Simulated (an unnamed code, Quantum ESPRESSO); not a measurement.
**LiAl3 (Pm-3m): zone-centre phonons**

Wanted: the vibrations of LiAl3 (Pm-3m) at Γ, by two programs.

Program: Quantum ESPRESSO 7.5. Level of theory: DFT LDA, scalar-relativistic, plane waves, JTH PAW pseudopotentials. Results are calculated unless marked as measured.

### 1. The structure

The structure is cubic, space group Pm-3m (No. 221). Conventional cell: a = 3.996 Å, b = 3.996 Å, c = 3.996 Å, α = 90.00°, β = 90.00°, γ = 90.00°. Nearest to Li lie 12 Al at 2.83 Å. Nearest to Al lie 8 Al at 2.83 Å and 4 Li at 2.83 Å. Farther neighbours are not listed.

### 2. A first look

Before anything dear is run, a loose run with smearing shows whether this is a metal and how far the cell is from rest.

Input file probe.in:

```
 &control
    calculation='scf',
    prefix='x',
    outdir='./tmp',
    pseudo_dir='./pseudo',
    tprnfor=.true.,
    tstress=.true.,
    verbosity='high',
 /
 &system
    ibrav=0,
    nat=4,
    ntyp=2,
    ecutwfc=50.0,
    ecutrho=250.0,
    occupations='smearing',
    smearing='gaussian',
    degauss=0.01,
 /
 &electrons
    conv_thr=1.0d-07,
    mixing_beta=0.7,
    electron_maxstep=100,
 /
ATOMIC_SPECIES
 Li      6.9400  Li.upf
 Al     26.9815  Al.upf
CELL_PARAMETERS angstrom
     3.995837000    0.000000000    0.000000000
     0.000000000    3.995837000    0.000000000
     0.000000000    0.000000000    3.995837000
ATOMIC_POSITIONS crystal
 Li     0.000000000   0.000000000   0.000000000
 Al     0.500000000   0.500000000   0.000000000
 Al     0.500000000   0.000000000   0.500000000
 Al     0.000000000   0.500000000   0.500000000
K_POINTS automatic
 4 4 4 0 0 0
```

Launch:

```bash
> OMP_NUM_THREADS=1 mpirun -n 4 pw.x -nk 4 -in probe.in > probe.out
```

Output:

```text
[banners, grids, parts of the stress and lines that vanish by symmetry left out]
Program PWSCF v.7.5
     file Li.upf: wavefunction(s)  1S 2S 0S 2P 0P renormalized
     file Al.upf: wavefunction(s)  3S 0S 3P 0P renormalized
[...]
kinetic-energy cutoff     =      50.0000  Ry
     charge density cutoff     =     250.0000  Ry
     scf convergence threshold =      1.0E-07
[...]
Exchange-correlation= SLA PW NOGX NOGC
                           (   1   4   0   0   0   0   0)
[...]
48 Sym. Ops., with inversion, found
[...]
(     0          1          0      )
                  (     0          0          1      )
[...]
(  0.0000000  1.0000000  0.0000000 )
                  (  0.0000000  0.0000000  1.0000000 )
[...]
(     0         -1          0      )
[...]
(     1          0          0      )
[...]
( -1.0000000  0.0000000  0.0000000 )
                  (  0.0000000  1.0000000  0.0000000 )
[...]
number of k points=    10  Gaussian smearing, width (Ry)=  0.0100
[...]
End of self-consistent calculation
[...]
the Fermi energy is     6.3904 ev
!    total energy              =    -127.67761142 Ry
[...]
convergence has been achieved in   5 iterations
[...]
atom    1 type  1   force =     0.00000000    0.00000000    0.00000000
     atom    2 type  2   force =     0.00000000    0.00000000    0.00000000
     atom    3 type  2   force =     0.00000000    0.00000000    0.00000000
     atom    4 type  2   force =     0.00000000    0.00000000    0.00000000
[...]
Total force =     0.000000     Total SCF correction =     0.000000
[...]
total   stress  (Ry/bohr**3)                   (kbar)     P=      -15.75
[...]
XML data file, charge density, pseudopotentials, collected wavefunctions

   JOB DONE.
```

The job ended after 2.7 s (4 MPI ranks of Arm Neoverse V1, shared host; 8.3 s of CPU time).

Read from the output:

```yaml
volume_per_atom: 15.95 Å³
pressure: -1.575 GPa
gap_on_the_k_mesh: 0 eV
```

No gap opens on this mesh, so smearing is kept; the start stands at -1.6 GPa.

### 3. Relaxation

The harmonic expansion starts where the forces on the atoms vanish, and stress shifts the frequencies, so cell and atoms are relaxed with tight thresholds.

Input file relax.in:

```
 &control
    calculation='vc-relax',
    prefix='x',
    outdir='./tmp',
    pseudo_dir='./pseudo',
    tprnfor=.true.,
    tstress=.true.,
    forc_conv_thr=2.0d-05,
    etot_conv_thr=1.0d-07,
    nstep=40,
 /
 &system
    ibrav=0,
    nat=4,
    ntyp=2,
    ecutwfc=50.0,
    ecutrho=250.0,
    occupations='smearing',
    smearing='mv',
    degauss=0.02,
 /
 &electrons
    conv_thr=1.0d-11,
    mixing_beta=0.7,
    electron_maxstep=100,
 /
 &ions
 /
 &cell
    press_conv_thr=0.1,
 /
ATOMIC_SPECIES
 Li      6.9400  Li.upf
 Al     26.9815  Al.upf
CELL_PARAMETERS angstrom
     3.995837000    0.000000000    0.000000000
     0.000000000    3.995837000    0.000000000
     0.000000000    0.000000000    3.995837000
ATOMIC_POSITIONS crystal
 Li     0.000000000   0.000000000   0.000000000
 Al     0.500000000   0.500000000   0.000000000
 Al     0.500000000   0.000000000   0.500000000
 Al     0.000000000   0.500000000   0.500000000
K_POINTS automatic
 8 8 8 0 0 0
```

Launch:

```bash
> OMP_NUM_THREADS=1 mpirun -n 4 pw.x -nk 4 -in relax.in > relax.out
```

Output:

```text
[banners, grids, parts of the stress and lines that vanish by symmetry left out]
[banner, memory and clock lines left out]
Program PWSCF v.7.5

[...]
kinetic-energy cutoff     =      50.0000  Ry
     charge density cutoff     =     250.0000  Ry
     scf convergence threshold =      1.0E-11
[...]
energy convergence thresh.=      1.0E-07
     force convergence thresh. =      2.0E-05
     press convergence thresh. =      1.0E-01
     Exchange-correlation= SLA PW NOGX NOGC
                           (   1   4   0   0   0   0   0)
[...]
48 Sym. Ops., with inversion, found
[...]
number of k points=    35  Marzari-Vanderbilt smearing, width (Ry)=  0.0200
[...]
End of self-consistent calculation
[...]
the Fermi energy is     6.4732 ev
!    total energy              =    -127.68909598 Ry
[...]
convergence has been achieved in   8 iterations
[...]
atom    1 type  1   force =     0.00000000    0.00000000    0.00000000
     atom    2 type  2   force =     0.00000000    0.00000000    0.00000000
     atom    3 type  2   force =     0.00000000    0.00000000    0.00000000
     atom    4 type  2   force =     0.00000000    0.00000000    0.00000000
     Total force =     0.000000     Total SCF correction =     0.000000
[...]
total   stress  (Ry/bohr**3)                   (kbar)     P=      -17.59
[...]
number of bfgs steps    =   0
[...]
CELL_PARAMETERS (angstrom)
[...]
ATOMIC_POSITIONS (crystal)
Li               0.0000000000        0.0000000000        0.0000000000
Al               0.5000000000        0.5000000000        0.0000000000
Al               0.5000000000        0.0000000000        0.5000000000
Al               0.0000000000        0.5000000000        0.5000000000
[...]
New effective cutoffs (rho, wfc):  251.45   50.29
[...]
End of self-consistent calculation
[...]
the Fermi energy is     6.5541 ev
!    total energy              =    -127.68948188 Ry
[...]
convergence has been achieved in   8 iterations
[...]
atom    1 type  1   force =     0.00000000    0.00000000    0.00000000
     atom    2 type  2   force =     0.00000000    0.00000000    0.00000000
     atom    3 type  2   force =     0.00000000    0.00000000    0.00000000
     atom    4 type  2   force =     0.00000000    0.00000000    0.00000000
     Total force =     0.000000     Total SCF correction =     0.000000
[...]
total   stress  (Ry/bohr**3)                   (kbar)     P=      -11.86
[...]
number of bfgs steps    =   1
[...]
CELL_PARAMETERS (angstrom)
[...]
ATOMIC_POSITIONS (crystal)
[...]
New effective cutoffs (rho, wfc):  253.73   50.75
[...]
End of self-consistent calculation
[...]
the Fermi energy is     6.6769 ev
!    total energy              =    -127.68976966 Ry
[...]
convergence has been achieved in   9 iterations
[...]
atom    1 type  1   force =     0.00000000    0.00000000    0.00000000
     atom    2 type  2   force =     0.00000000    0.00000000    0.00000000
     atom    3 type  2   force =     0.00000000    0.00000000    0.00000000
     atom    4 type  2   force =     0.00000000    0.00000000    0.00000000
     Total force =     0.000000     Total SCF correction =     0.000000
[...]
total   stress  (Ry/bohr**3)                   (kbar)     P=       -2.80
[...]
number of bfgs steps    =   2
[...]
CELL_PARAMETERS (angstrom)
[...]
ATOMIC_POSITIONS (crystal)
[...]
New effective cutoffs (rho, wfc):  254.43   50.89
[...]
End of self-consistent calculation
[...]
the Fermi energy is     6.7148 ev
!    total energy              =    -127.68978584 Ry
[...]
convergence has been achieved in   9 iterations
[...]
atom    1 type  1   force =     0.00000000    0.00000000    0.00000000
     atom    2 type  2   force =     0.00000000    0.00000000    0.00000000
     atom    3 type  2   force =     0.00000000    0.00000000    0.00000000
     atom    4 type  2   force =     0.00000000    0.00000000    0.00000000
     Total force =     0.000000     Total SCF correction =     0.000000
[...]
total   stress  (Ry/bohr**3)                   (kbar)     P=        0.08
[...]
number of bfgs steps    =   3
[...]
CELL_PARAMETERS (angstrom)
[...]
ATOMIC_POSITIONS (crystal)
[...]
New effective cutoffs (rho, wfc):  254.41   50.88
[...]
End of self-consistent calculation
[...]
the Fermi energy is     6.7138 ev
!    total energy              =    -127.68978585 Ry
[...]
convergence has been achieved in   6 iterations
[...]
atom    1 type  1   force =     0.00000000    0.00000000    0.00000000
     atom    2 type  2   force =     0.00000000    0.00000000    0.00000000
     atom    3 type  2   force =     0.00000000    0.00000000    0.00000000
     atom    4 type  2   force =     0.00000000    0.00000000    0.00000000
     Total force =     0.000000     Total SCF correction =     0.000000
[...]
total   stress  (Ry/bohr**3)                   (kbar)     P=       -0.00
[...]
bfgs converged in   5 scf cycles and   4 bfgs steps
[...]
End of BFGS Geometry Optimization
     Final enthalpy           =    -127.6897858530 Ry
     File ./tmp/x.bfgs deleted, as requested
[...]
CELL_PARAMETERS (angstrom)
[...]
ATOMIC_POSITIONS (crystal)
[...]
Al               0.5000000000        0.0000000000        0.5000000000
Al               0.0000000000        0.5000000000        0.5000000000
[...]
Final scf calculation at the relaxed structure.
[...]
kinetic-energy cutoff     =      50.0000  Ry
     charge density cutoff     =     250.0000  Ry
     scf convergence threshold =      1.0E-13
[...]
press convergence thresh. =      1.0E-01
     Exchange-correlation= SLA PW NOGX NOGC
                           (   1   4   0   0   0   0   0)
[...]
48 Sym. Ops., with inversion, found
[...]
number of k points=    35  Marzari-Vanderbilt smearing, width (Ry)=  0.0200
[...]
End of self-consistent calculation
[...]
the Fermi energy is     6.7138 ev
!    total energy              =    -127.68972605 Ry
[...]
convergence has been achieved in   9 iterations
[...]
atom    1 type  1   force =     0.00000000    0.00000000    0.00000000
     atom    2 type  2   force =     0.00000000    0.00000000    0.00000000
     atom    3 type  2   force =     0.00000000    0.00000000    0.00000000
     atom    4 type  2   force =     0.00000000    0.00000000    0.00000000
     Total force =     0.000000     Total SCF correction =     0.000000
[...]
total   stress  (Ry/bohr**3)                   (kbar)     P=       -0.10
[...]
XML data file, charge density, pseudopotentials, collected wavefunctions
```

Elapsed: 23 s, on 4 MPI ranks.

Step by step:

```csv
step,energy less that of the first step (eV),largest force (eV/Å),pressure (GPa),volume (Å³)
1,0.0000,0.0000,-1.76,63.80
2,-0.0052,0.0000,-1.19,63.23
3,-0.0092,0.0000,-0.28,62.38
4,-0.0094,0.0000,0.01,62.12
5,-0.0094,0.0000,0.00,62.13
6,-0.0086,0.0000,-0.01,62.13
```

```csv
"conventional cell, symmetrised",before,after,change
a (Å),3.996,3.961,-0.9 %
b (Å),3.996,3.961,-0.9 %
c (Å),3.996,3.961,-0.9 %
volume (Å³/atom),15.95,15.53,-2.6 %
```

The last row of the table of steps is pw.x's closing run on a basis chosen anew for the final cell, so its energy can jump.

This step gave:

```
volume per atom : 15.53 Å³
pressure        : -0.01 GPa
```

The volume changes by -2.6 % from the cell with which this run began.

### 4. Self-consistent run for the response

Perturbation theory inherits every error of the wavefunctions, so the threshold is set near the limit of the arithmetic. Smearing stays on, as the first look found no gap above 0.3 eV.

Input file scf.in:

```
 &control
    calculation='scf',
    prefix='x',
    outdir='./tmp',
    pseudo_dir='./pseudo',
    tprnfor=.true.,
    tstress=.true.,
 /
 &system
    ibrav=0,
    nat=4,
    ntyp=2,
    ecutwfc=50.0,
    ecutrho=250.0,
    occupations='smearing',
    smearing='mv',
    degauss=0.02,
 /
 &electrons
    conv_thr=1.0d-12,
    mixing_beta=0.7,
    electron_maxstep=100,
 /
ATOMIC_SPECIES
 Li      6.9400  Li.upf
 Al     26.9815  Al.upf
CELL_PARAMETERS angstrom
     3.960654147    0.000000000    0.000000000
     0.000000000    3.960654147    0.000000000
     0.000000000    0.000000000    3.960654147
ATOMIC_POSITIONS crystal
 Li     0.000000000   0.000000000   0.000000000
 Al     0.500000000   0.500000000   0.000000000
 Al     0.500000000   0.000000000   0.500000000
 Al     0.000000000   0.500000000   0.500000000
K_POINTS automatic
 8 8 8 0 0 0
```

Launch:

```bash
> OMP_NUM_THREADS=1 mpirun -n 4 pw.x -nk 4 -in scf.in > scf.out
```

Output:

```text
[banners, grids, parts of the stress and lines that vanish by symmetry left out]
[banner, memory and clock lines left out]
Program PWSCF v.7.5

[...]
kinetic-energy cutoff     =      50.0000  Ry
     charge density cutoff     =     250.0000  Ry
     scf convergence threshold =      1.0E-12
[...]
Exchange-correlation= SLA PW NOGX NOGC
                           (   1   4   0   0   0   0   0)
[...]
48 Sym. Ops., with inversion, found
[...]
number of k points=    35  Marzari-Vanderbilt smearing, width (Ry)=  0.0200
[...]
End of self-consistent calculation
[...]
the Fermi energy is     6.7138 ev
!    total energy              =    -127.68972605 Ry
[...]
convergence has been achieved in   9 iterations
[...]
atom    1 type  1   force =     0.00000000    0.00000000    0.00000000
     atom    2 type  2   force =     0.00000000    0.00000000    0.00000000
     atom    3 type  2   force =     0.00000000    0.00000000    0.00000000
     atom    4 type  2   force =     0.00000000    0.00000000    0.00000000
     Total force =     0.000000     Total SCF correction =     0.000000
[...]
total   stress  (Ry/bohr**3)                   (kbar)     P=       -0.10
[...]
XML data file, charge density, pseudopotentials, collected wavefunctions
```

The job ended after 5.5 s (4 MPI ranks).

The cell stands at -0.01 GPa, close enough for phonons.

(Continued in part 2 of 3.)

[Host names and launcher messages were left out of these logs when they were recorded.]

[Logs are printed without paths, hosts, clocks, repeated set-up lines and the standing remarks that a program may print on its own settings, such as how far it seeks lower states.]

[Hosts, paths, dates, database ids (printed as entryN), source tags and the programs' standing remarks are cut or masked in the printed files.]
